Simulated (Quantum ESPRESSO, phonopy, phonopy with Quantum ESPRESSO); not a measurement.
# CaSe (Fm-3m): phonons against volume, part 2 of 2

Aim: how the vibrations of CaSe shift with volume, and the expansion that follows.

Measurements to reproduce:
- heat capacity C_P per formula unit 48.1 J/mol/K near room temperature (given in “High-Throughput Prediction of Finite-Temperature Properties using the Quasi-Harmonic Approximation”, 2016, arXiv:1603.06924)

Quantum ESPRESSO 7.5; DFT PBE, scalar-relativistic, plane waves, GBRV ultrasoft pseudopotentials.

So far. Step 16 (Phonons, V/V0 0.985): No mode is imaginary beyond numerical noise along the path. The highest zone-centre mode (no LO–TO term) moved by +3.5 % for a volume change of -1.5 %. Step 16 (Phonons, V/V0 0.985): The time given is that of the 2 pw.x runs on displaced cells behind this step.

The database entry behind the starting cell differs from later determinations by our own check (0.1 to 0.3 % short, probably kX units), so it need not match the best structure at ambient conditions.

**17. Ground state at this cell, V/V0 1.03**

This step: DFT PBE, scalar-relativistic, plane waves, GBRV ultrasoft pseudopotentials (Quantum ESPRESSO 7.5).

System of this step: CaSe. Symmetry: Fm-3m, No. 225, cubic system. Conventional cell: a = 6.016 Å, b = 6.016 Å, c = 6.016 Å, α = 90.00°, β = 90.00°, γ = 90.00°. Nearest to Ca lie 6 Se at 3.01 Å. Se has 6 Ca at 3.01 Å nearest. Farther neighbours and most contacts between anions are not listed.

File scf.in:

```
 &control
    calculation='scf',
    prefix='x',
    outdir='./tmp',
    pseudo_dir='./pseudo',
    tprnfor=.true.,
    tstress=.true.,
 /
 &system
    ibrav=0,
    nat=2,
    ntyp=2,
    ecutwfc=40.0,
    ecutrho=240.0,
    occupations='fixed',
    nbnd=10,
 /
 &electrons
    conv_thr=1.0d-12,
    mixing_beta=0.7,
    electron_maxstep=100,
 /
ATOMIC_SPECIES
 Ca     40.0780  Ca.upf
 Se     78.9710  Se.upf
CELL_PARAMETERS angstrom
     0.000000000    3.008099056    3.008099056
     3.008099056    0.000000000    3.008099056
     3.008099056    3.008099056    0.000000000
ATOMIC_POSITIONS crystal
 Ca     0.000000000   0.000000000   0.000000000
 Se     0.500000000   0.500000000   0.500000000
K_POINTS automatic
 8 8 8 0 0 0
```

Started as:

```bash
$ OMP_NUM_THREADS=1 mpirun -n 4 pw.x -nk 4 -in scf.in > scf.out
```

Run time: 5.2 s. Hardware: 4 MPI ranks of Arm Neoverse V2, shared host; 21 s of CPU time.

The run ends at a pressure of -1.33 GPa.

**18. Born charges and dielectric tensor**

File ph.in:

```
phonons
 &inputph
    prefix='x',
    outdir='./tmp',
    fildyn='x.dyn',
    tr2_ph=1.0d-18,
    epsil=.true.,
 /
0.000000000 0.000000000 0.000000000
```

scf.in is that of step 17.

Started as:

```bash
$ OMP_NUM_THREADS=1 mpirun -n 4 ph.x -nk 4 -in ph.in > ph.out
```

Elapsed: 79 s, on 4 MPI ranks; 5.3 min of CPU time.

ε∞:

```
5.60 0.00 0.00
0.00 5.60 0.00
0.00 0.00 5.60
```

The Born charges sum to zero within 0.0052 e; the rest is removed before use. Acoustic frequencies in this log differ from zero by the error of the sum rule, which ph.x does not impose.

**19. Forces on a displaced cell**

System of this step: CaSe. Symmetry: Imm2, No. 44, orthorhombic system. Conventional cell: a = 8.508 Å, b = 12.032 Å, c = 8.508 Å, α = 90.00°, β = 90.00°, γ = 90.00°. Nearest to Ca lie 6 Se at 2.99 to 3.02 Å. Nearest to Ca lie 6 Se at 3.01 Å. Nearest to Se lie 6 Ca at 3.01 Å. Farther neighbours and most contacts between anions are not listed.

File disp-00001.in:

```
 &control
    calculation='scf',
    prefix='x',
    outdir='./tmp',
    pseudo_dir='./pseudo',
    tprnfor=.true.,
    disk_io='none',
 /
 &system
    ibrav=0,
    nat=16,
    ntyp=2,
    ecutwfc=40.0,
    ecutrho=240.0,
    occupations='fixed',
    nbnd=66,
 /
 &electrons
    conv_thr=1.0d-11,
    mixing_beta=0.7,
    electron_maxstep=100,
 /
ATOMIC_SPECIES
 Ca     40.0780  Ca.upf
 Se     78.9710  Se.upf
CELL_PARAMETERS angstrom
     0.000000000    6.016198113    6.016198113
     6.016198113    0.000000000    6.016198113
     6.016198113    6.016198113    0.000000000
ATOMIC_POSITIONS crystal
 Ca     0.002350677   0.000000000   0.000000000
 Ca     0.500000000   0.000000000   0.000000000
 Ca     0.000000000   0.500000000   0.000000000
 Ca     0.500000000   0.500000000   0.000000000
 Ca     0.000000000   0.000000000   0.500000000
 Ca     0.500000000   0.000000000   0.500000000
 Ca     0.000000000   0.500000000   0.500000000
 Ca     0.500000000   0.500000000   0.500000000
 Se     0.250000000   0.250000000   0.250000000
 Se     0.750000000   0.250000000   0.250000000
 Se     0.250000000   0.750000000   0.250000000
 Se     0.750000000   0.750000000   0.250000000
 Se     0.250000000   0.250000000   0.750000000
 Se     0.750000000   0.250000000   0.750000000
 Se     0.250000000   0.750000000   0.750000000
 Se     0.750000000   0.750000000   0.750000000
K_POINTS automatic
 3 3 3 0 0 0
```

Started as:

```bash
$ OMP_NUM_THREADS=1 mpirun -n 2 pw.x -nk 2 -in disp-00001.in > disp-00001.out
```

The job ended after 3.3 min (2 MPI ranks).

**20. Phonons, V/V0 1.03**

This step: DFT PBE, scalar-relativistic, plane waves, GBRV ultrasoft pseudopotentials (phonopy with Quantum ESPRESSO 4.10.0 / 7.5).

It took 3.3 min on 4 threads.

No mode is imaginary beyond numerical noise along the path. The highest zone-centre mode (no LO–TO term) moved by -6.8 % for a volume change of +3.0 %.

The time given is that of the 2 pw.x runs on displaced cells behind this step.

**21. Self-consistent run, V/V0 0.97**

This step: DFT PBE, scalar-relativistic, plane waves, GBRV ultrasoft pseudopotentials (Quantum ESPRESSO 7.5).

System of this step: CaSe. It takes space group Fm-3m (No. 225, cubic). The conventional cell has a = 5.897 Å, b = 5.897 Å, c = 5.897 Å, α = 90.00°, β = 90.00°, γ = 90.00°. Ca has 6 Se at 2.95 Å nearest. Se has 6 Ca at 2.95 Å nearest. Farther neighbours and most contacts between anions are not listed.

Changes to scf.in since step 18:

```diff
@@ -26,5 +26,5 @@
 CELL_PARAMETERS angstrom
-     0.000000000    3.008099056    3.008099056
-     3.008099056    0.000000000    3.008099056
-     3.008099056    3.008099056    0.000000000
+     0.000000000    2.948517004    2.948517004
+     2.948517004    0.000000000    2.948517004
+     2.948517004    2.948517004    0.000000000
 ATOMIC_POSITIONS crystal
```

Started as:

```bash
$ OMP_NUM_THREADS=1 mpirun -n 4 pw.x -nk 4 -in scf.in > scf.out
```

The job ended after 3.9 s (4 MPI ranks).

The run ends at a pressure of 1.56 GPa.

**22. Born charges and dielectric tensor**

ph.in is that of step 18.

scf.in is that of step 21.

Started as:

```bash
$ OMP_NUM_THREADS=1 mpirun -n 4 ph.x -nk 4 -in ph.in > ph.out
```

It took 50 s on 4 MPI ranks.

ε∞:

```
5.73 0.00 0.00
0.00 5.73 0.00
0.00 0.00 5.73
```

The Born charges sum to zero within 0.0057 e; the rest is removed before use. Acoustic frequencies in this log differ from zero by the error of the sum rule, which ph.x does not impose.

**23. A displaced supercell**

System of this step: CaSe. The structure is orthorhombic, space group Imm2 (No. 44). The conventional cell has a = 8.340 Å, b = 11.794 Å, c = 8.340 Å, α = 90.00°, β = 90.00°, γ = 90.00°. Nearest to Ca lie 6 Se at 2.93 to 2.96 Å. Nearest to Ca lie 6 Se at 2.95 Å. Ca has 6 Se at 2.95 Å nearest. Se has 6 Ca at 2.95 Å nearest. Farther neighbours and most contacts between anions are not listed.

Changes to disp-00001.in since step 19:

```diff
@@ -26,7 +26,7 @@
 CELL_PARAMETERS angstrom
-     0.000000000    6.016198113    6.016198113
-     6.016198113    0.000000000    6.016198113
-     6.016198113    6.016198113    0.000000000
+     0.000000000    5.897034007    5.897034007
+     5.897034007    0.000000000    5.897034007
+     5.897034007    5.897034007    0.000000000
 ATOMIC_POSITIONS crystal
- Ca     0.002350677   0.000000000   0.000000000
+ Ca     0.002398178   0.000000000   0.000000000
  Ca     0.500000000   0.000000000   0.000000000
```

Started as:

```bash
$ OMP_NUM_THREADS=1 mpirun -n 2 pw.x -nk 2 -in disp-00001.in > disp-00001.out
```

Run time: 2.6 min. Hardware: 2 MPI ranks; 5.1 min of CPU time.

**24. Phonons, V/V0 0.97**

This step: DFT PBE, scalar-relativistic, plane waves, GBRV ultrasoft pseudopotentials (phonopy with Quantum ESPRESSO 4.10.0 / 7.5).

Wall time 2.6 min (4 threads); 10 min of CPU time.

Phonopy, LO-TO term from ph.x's tensors. The phonon branches at the labelled points (cm⁻¹):

| point | branch 1 | branch 2 | branch 3 | branch 4 | branch 5 | branch 6 |
| --- | --- | --- | --- | --- | --- | --- |
| Γ | 0 | 0 | 0 | 181 | 181 | 261 |
| halfway | 67 | 67 | 134 | 190 | 190 | 216 |
| X | 81 | 81 | 121 | 188 | 188 | 199 |
| halfway | 85 | 96 | 119 | 184 | 191 | 200 |
| U | 94 | 114 | 123 | 175 | 200 | 201 |
| jump to K | 94 | 114 | 123 | 175 | 200 | 201 |
| halfway | 77 | 102 | 128 | 153 | 195 | 243 |
| Γ | 0 | 0 | 0 | 181 | 181 | 261 |
| halfway | 80 | 80 | 112 | 171 | 171 | 258 |
| L | 121 | 121 | 155 | 155 | 159 | 255 |
| halfway | 110 | 112 | 141 | 165 | 183 | 230 |
| W | 106 | 106 | 127 | 175 | 199 | 199 |
| halfway | 90 | 104 | 117 | 183 | 192 | 200 |
| X | 81 | 81 | 121 | 188 | 188 | 199 |

No mode is imaginary beyond numerical noise along the path. The highest zone-centre mode (no LO–TO term) moved by +7.0 % for a volume change of -3.0 %.

The time given is that of the 2 pw.x runs on displaced cells behind this step.

**25. Ground state at this cell, V/V0 1.05**

This step: DFT PBE, scalar-relativistic, plane waves, GBRV ultrasoft pseudopotentials (Quantum ESPRESSO 7.5).

System of this step: CaSe. Symmetry: Fm-3m, No. 225, cubic system. Conventional cell: a = 6.055 Å, b = 6.055 Å, c = 6.055 Å, α = 90.00°, β = 90.00°, γ = 90.00°. Nearest to Ca lie 6 Se at 3.03 Å. Nearest to Se lie 6 Ca at 3.03 Å. Farther neighbours and most contacts between anions are not listed.

Changes to scf.in since step 22:

```diff
@@ -26,5 +26,5 @@
 CELL_PARAMETERS angstrom
-     0.000000000    2.948517004    2.948517004
-     2.948517004    0.000000000    2.948517004
-     2.948517004    2.948517004    0.000000000
+     0.000000000    3.027444277    3.027444277
+     3.027444277    0.000000000    3.027444277
+     3.027444277    3.027444277    0.000000000
 ATOMIC_POSITIONS crystal
```

Started as:

```bash
$ OMP_NUM_THREADS=1 mpirun -n 4 pw.x -nk 4 -in scf.in > scf.out
```

It took 5.7 s on 4 MPI ranks; 22 s of CPU time.

The run ends at a pressure of -2.11 GPa.

**26. Zone-centre response**

ph.in is that of step 22.

scf.in is that of step 25.

Started as:

```bash
$ OMP_NUM_THREADS=1 mpirun -n 4 ph.x -nk 4 -in ph.in > ph.out
```

Wall time 89 s (4 MPI ranks); 6 min of CPU time.

ε∞:

```
5.56 0.00 0.00
0.00 5.56 0.00
0.00 0.00 5.56
```

The Born charges sum to zero within 0.0051 e; the rest is removed before use. Acoustic frequencies in this log differ from zero by the error of the sum rule, which ph.x does not impose.

**27. A displaced supercell**

System of this step: CaSe. The structure is orthorhombic, space group Imm2 (No. 44). The conventional cell has a = 8.563 Å, b = 12.110 Å, c = 8.563 Å, α = 90.00°, β = 90.00°, γ = 90.00°. Ca has 6 Se at 3.01 to 3.04 Å nearest. Nearest to Ca lie 6 Se at 3.03 Å. Ca has 6 Se at 3.03 Å nearest. Se has 6 Ca at 3.03 Å nearest. Farther neighbours and most contacts between anions are not listed.

Changes to disp-00001.in since step 23:

```diff
@@ -26,7 +26,7 @@
 CELL_PARAMETERS angstrom
-     0.000000000    5.897034007    5.897034007
-     5.897034007    0.000000000    5.897034007
-     5.897034007    5.897034007    0.000000000
+     0.000000000    6.054888553    6.054888553
+     6.054888553    0.000000000    6.054888553
+     6.054888553    6.054888553    0.000000000
 ATOMIC_POSITIONS crystal
- Ca     0.002398178   0.000000000   0.000000000
+ Ca     0.002335656   0.000000000   0.000000000
  Ca     0.500000000   0.000000000   0.000000000
```

Started as:

```bash
$ OMP_NUM_THREADS=1 mpirun -n 2 pw.x -nk 2 -in disp-00001.in > disp-00001.out
```

Wall time 3.5 min (2 MPI ranks); 7.1 min of CPU time.

**28. Lattice dynamics at this volume, V/V0 1.05**

This step: DFT PBE, scalar-relativistic, plane waves, GBRV ultrasoft pseudopotentials (phonopy with Quantum ESPRESSO 4.10.0 / 7.5).

It took 3.5 min on 4 threads.

No mode is imaginary beyond numerical noise along the path. The highest zone-centre mode (no LO–TO term) moved by -11.2 % for a volume change of +5.0 %.

The time given is that of the 2 pw.x runs on displaced cells behind this step.

**29. Mode Grüneisen parameters**

This step: DFT PBE, scalar-relativistic, plane waves, GBRV ultrasoft pseudopotentials (phonopy 4.10.0).

Numbers from this step:

```yaml
share_of_modes_with_a_negative_grueneisen_parameter: 0.001
```

Mean Grüneisen, by row:

| T (K) | heat-capacity-weighted mean | root mean square |
| --- | --- | --- |
| 50 | 1.27 | 1.464 |
| 100 | 1.447 | 1.615 |
| 200 | 1.495 | 1.653 |
| 300 | 1.504 | 1.659 |
| 500 | 1.508 | 1.662 |
| 800 | 1.51 | 1.664 |

Mean mode Grueneisen parameter against wavenumber:

| wavenumber (cm⁻¹) | mean mode Grueneisen parameter |
| --- | --- |
| 4.2 | - |
| 12.6 | - |
| 21.0 | 1.64 |
| 29.4 | 0.123 |
| 37.9 | 0.502 |
| 46.3 | 1.12 |
| 54.7 | 0.35 |
| 63.1 | 1.04 |
| 71.5 | 0.728 |
| 79.9 | 0.694 |
| 88.3 | 0.705 |
| 96.8 | 0.978 |
| 105.2 | 1.14 |
| 113.6 | 1.27 |
| 122.0 | 1 |
| 130.4 | 1.26 |
| 138.8 | 1.56 |
| 147.2 | 2.05 |
| 155.6 | 2.25 |
| 164.1 | 2.26 |
| 172.5 | 2.28 |
| 180.9 | 2.24 |
| 189.3 | 2.15 |
| 197.7 | 1.76 |
| 206.1 | 1.49 |
| 214.5 | 1.3 |
| 222.9 | 1.22 |
| 231.4 | 1.13 |
| 239.8 | 1.1 |
| 248.2 | 1.08 |

Volume series, by row:

| V/V0 | V (Å³/atom) | pressure (GPa) | E - E0 (meV/atom) | gap (eV) | zero-point energy (meV/atom) | lowest on the path (cm⁻¹) | highest at Gamma without the LO-TO term (cm⁻¹) |
| --- | --- | --- | --- | --- | --- | --- | --- |
| 0.97 | 25.63 | 1.557 | 3.87 | 2.005 | 28.1 | 0 | 180.9 |
| 0.985 | 26.03 | 0.749 | 0.975 | 2.042 | 27.43 | 0 | 174.9 |
| 1 | 26.43 | 0.001 | 0 | 2.077 | 26.78 | 0 | 169.1 |
| 1.015 | 26.82 | -0.691 | 0.805 | 2.109 | 26.14 | 0 | 163.3 |
| 1.03 | 27.22 | -1.333 | 3.262 | 2.14 | 25.51 | 0 | 157.6 |
| 1.05 | 27.75 | -2.115 | 8.896 | 2.178 | 24.7 | 0 | 150.2 |

The optical frequency at Gamma without the LO-TO term, mode 4 by V/V0:

| V/V0 | optical frequency at Gamma without the LO-TO term, mode 4 (cm⁻¹) |
| --- | --- |
| 0.9700 | 181 |
| 0.9850 | 175 |
| 1.0000 | 169 |
| 1.0150 | 163 |
| 1.0300 | 158 |
| 1.0500 | 150 |

Grüneisen at points, by row:

| point | branch | frequency (cm⁻¹) | mode Grüneisen parameter |
| --- | --- | --- | --- |
| Γ | 4 | 169.1 | 2.3 |
| Γ | 6 | 252.4 | 1.09 |
| X | 1 | 81.4 | -0.01 |
| X | 3 | 121.1 | 0.03 |
| X | 4 | 174.5 | 2.44 |
| X | 6 | 184.7 | 2.52 |
| U | 1 | 91.5 | 0.99 |
| U | 2 | 113.3 | 0.08 |
| U | 3 | 119.9 | 0.88 |
| U | 4 | 162.5 | 2.45 |
| U | 5 | 187.7 | 2.34 |
| U | 6 | 189.2 | 1.86 |
| K | 1 | 91.5 | 0.99 |
| K | 2 | 113.3 | 0.08 |
| K | 3 | 119.9 | 0.88 |
| K | 4 | 162.5 | 2.45 |
| K | 5 | 187.7 | 2.34 |
| K | 6 | 189.2 | 1.86 |
| L | 1 | 114.3 | 1.92 |
| L | 3 | 145.1 | 2.15 |
| L | 5 | 153.8 | 1.15 |
| L | 6 | 247 | 1.03 |
| W | 1 | 105.3 | 0.07 |
| W | 3 | 121.2 | 1.65 |
| W | 4 | 165.5 | 1.85 |
| W | 5 | 185.5 | 2.32 |

**30. Quasi-harmonic fit by phonopy**

Numbers from this step:

```yaml
volume_expansion_coefficient_at_300_k: 51.33 1e-6/K
isothermal_bulk_modulus_at_300_k: 44.48 GPa
c_p_at_300_k: 24.53 J/mol-atom/K
grueneisen_parameter_at_300_k: 1.543
```

Energy (each curve on its own zero) against volume; values in meV/atom:

| volume (Å³/atom) | static | F at 0 K | F at 300 K | F at 900 K |
| --- | --- | --- | --- | --- |
| 25.634 | 3.87 | 5.53 | 8.57 | 17.4 |
| 26.030 | 0.98 | 1.97 | 3.85 | 9.27 |
| 26.427 | 0 | 0.34 | 1.04 | 3.01 |
| 26.823 | 0.8 | 0.5 | 0 | -1.49 |
| 27.219 | 3.26 | 2.33 | 0.6 | -4.4 |
| 27.748 | 8.9 | 7.15 | 3.74 | -5.99 |

Phonopy-qha, vinet fit of F(V) at each temperature; no electronic free energy. Qha vinet, by row:

| T (K) | fitted volume (Å³/atom) | alpha_V (1e-6/K) | B_T (GPa) | C_P (J/mol-atom/K) | Grueneisen |
| --- | --- | --- | --- | --- | --- |
| 100 | 26.63 | 34.15 | 46.66 | 17.71 | 1.446 |
| 150 | 26.68 | 42.96 | 46.14 | 21.45 | 1.501 |
| 200 | 26.74 | 47.13 | 45.6 | 23.1 | 1.522 |
| 250 | 26.8 | 49.59 | 45.05 | 23.98 | 1.534 |
| 300 | 26.87 | 51.33 | 44.48 | 24.53 | 1.543 |
| 350 | 26.94 | 52.72 | 43.91 | 24.91 | 1.552 |
| 400 | 27.01 | 53.93 | 43.34 | 25.21 | 1.559 |
| 450 | 27.09 | 55.04 | 42.76 | 25.46 | 1.567 |
| 500 | 27.16 | 56.12 | 42.17 | 25.68 | 1.575 |
| 550 | 27.24 | 57.18 | 41.58 | 25.88 | 1.582 |
| 600 | 27.32 | 58.24 | 40.98 | 26.08 | 1.59 |
| 650 | 27.4 | 59.31 | 40.38 | 26.27 | 1.598 |

Table of volume expansion coefficient, phonopy-qha, Vinet by temperature:

temperature (K), volume expansion coefficient, phonopy-qha, Vinet (1e-6/K) and a bar from the least value:
```
       75       25.8 
      100       34.1 #######
      125       39.5 ############
      150       43.0 ###############
      200       47.1 ###################
      225       48.5 ####################
      250       49.6 #####################
      275       50.5 ######################
      300       51.3 ######################
      325       52.0 #######################
      350       52.7 ########################
      400       53.9 #########################
      425       54.5 #########################
      450       55.0 ##########################
      475       55.6 ##########################
      500       56.1 ###########################
      525       56.6 ###########################
      550       57.2 ############################
      600       58.2 #############################
      625       58.8 #############################
      650       59.3 ##############################
      675       59.9 ##############################
```

The fit gives a volume expansion of 51.3 × 10⁻⁶/K at 300 K.

**31. Summary of results**

| Property | Result |
| --- | --- |
| volume expansion coefficient at 300 K | 51.33 1e-6/K |
| isothermal bulk modulus at 300 K | 44.48 GPa |
| C_P at 300 K | 24.53 J/mol-atom/K |
| Grüneisen parameter at 300 K | 1.543 |
| mean mode Grüneisen parameter at 300 K | 1.50 |

What this shows: Near room temperature CaSe expands by 51.3 × 10⁻⁶/K in volume by PBE, with C_P = 24.5 J/(mol K) per mole of atoms and B_T = 44.5 GPa. The q-mesh is coarse, and the expansion can converge slowly with it. The table stops at 675 K because beyond it the fitted volume comes within 1 % of the largest computed cell, where the fit loses its support. C_P at room temperature is 98 % of the classical 3R an atom. A measured heat capacity per formula unit near room temperature is 48.1 J/mol/K (arXiv:1603.06924); the calculated 49.1 J/mol/K differs by +2 %. The heat-capacity-weighted Grüneisen parameter goes from 1.27 at 50 K to 1.51 at 800 K. Weighting γ by the density of states and each mode's heat capacity at 300 K, modes below 90 cm⁻¹ give about 6 % of the sum of γC that drives the expansion, those up to 170 cm⁻¹ 58 % and the rest 36 %. Among the labelled points γ is largest for branch 6 at X (185 cm⁻¹, 2.5) and most negative for branch 1 at X (81.4 cm⁻¹, -0.01). The supercell is small: only its own wavevectors are exact, and branches between them are interpolated and can be misplaced.

[Logs are printed without paths, hosts, clocks, repeated set-up lines and the standing remarks that a program may print on its own settings, such as how far it seeks lower states.]

[Hosts, paths, dates, database ids (printed as entryN), source tags and the programs' standing remarks are cut or masked in the printed files.]

[A step with changed settings may run another functional than the one named; its input shows which.]

[Of the runs on displaced cells, only some may be shown.]
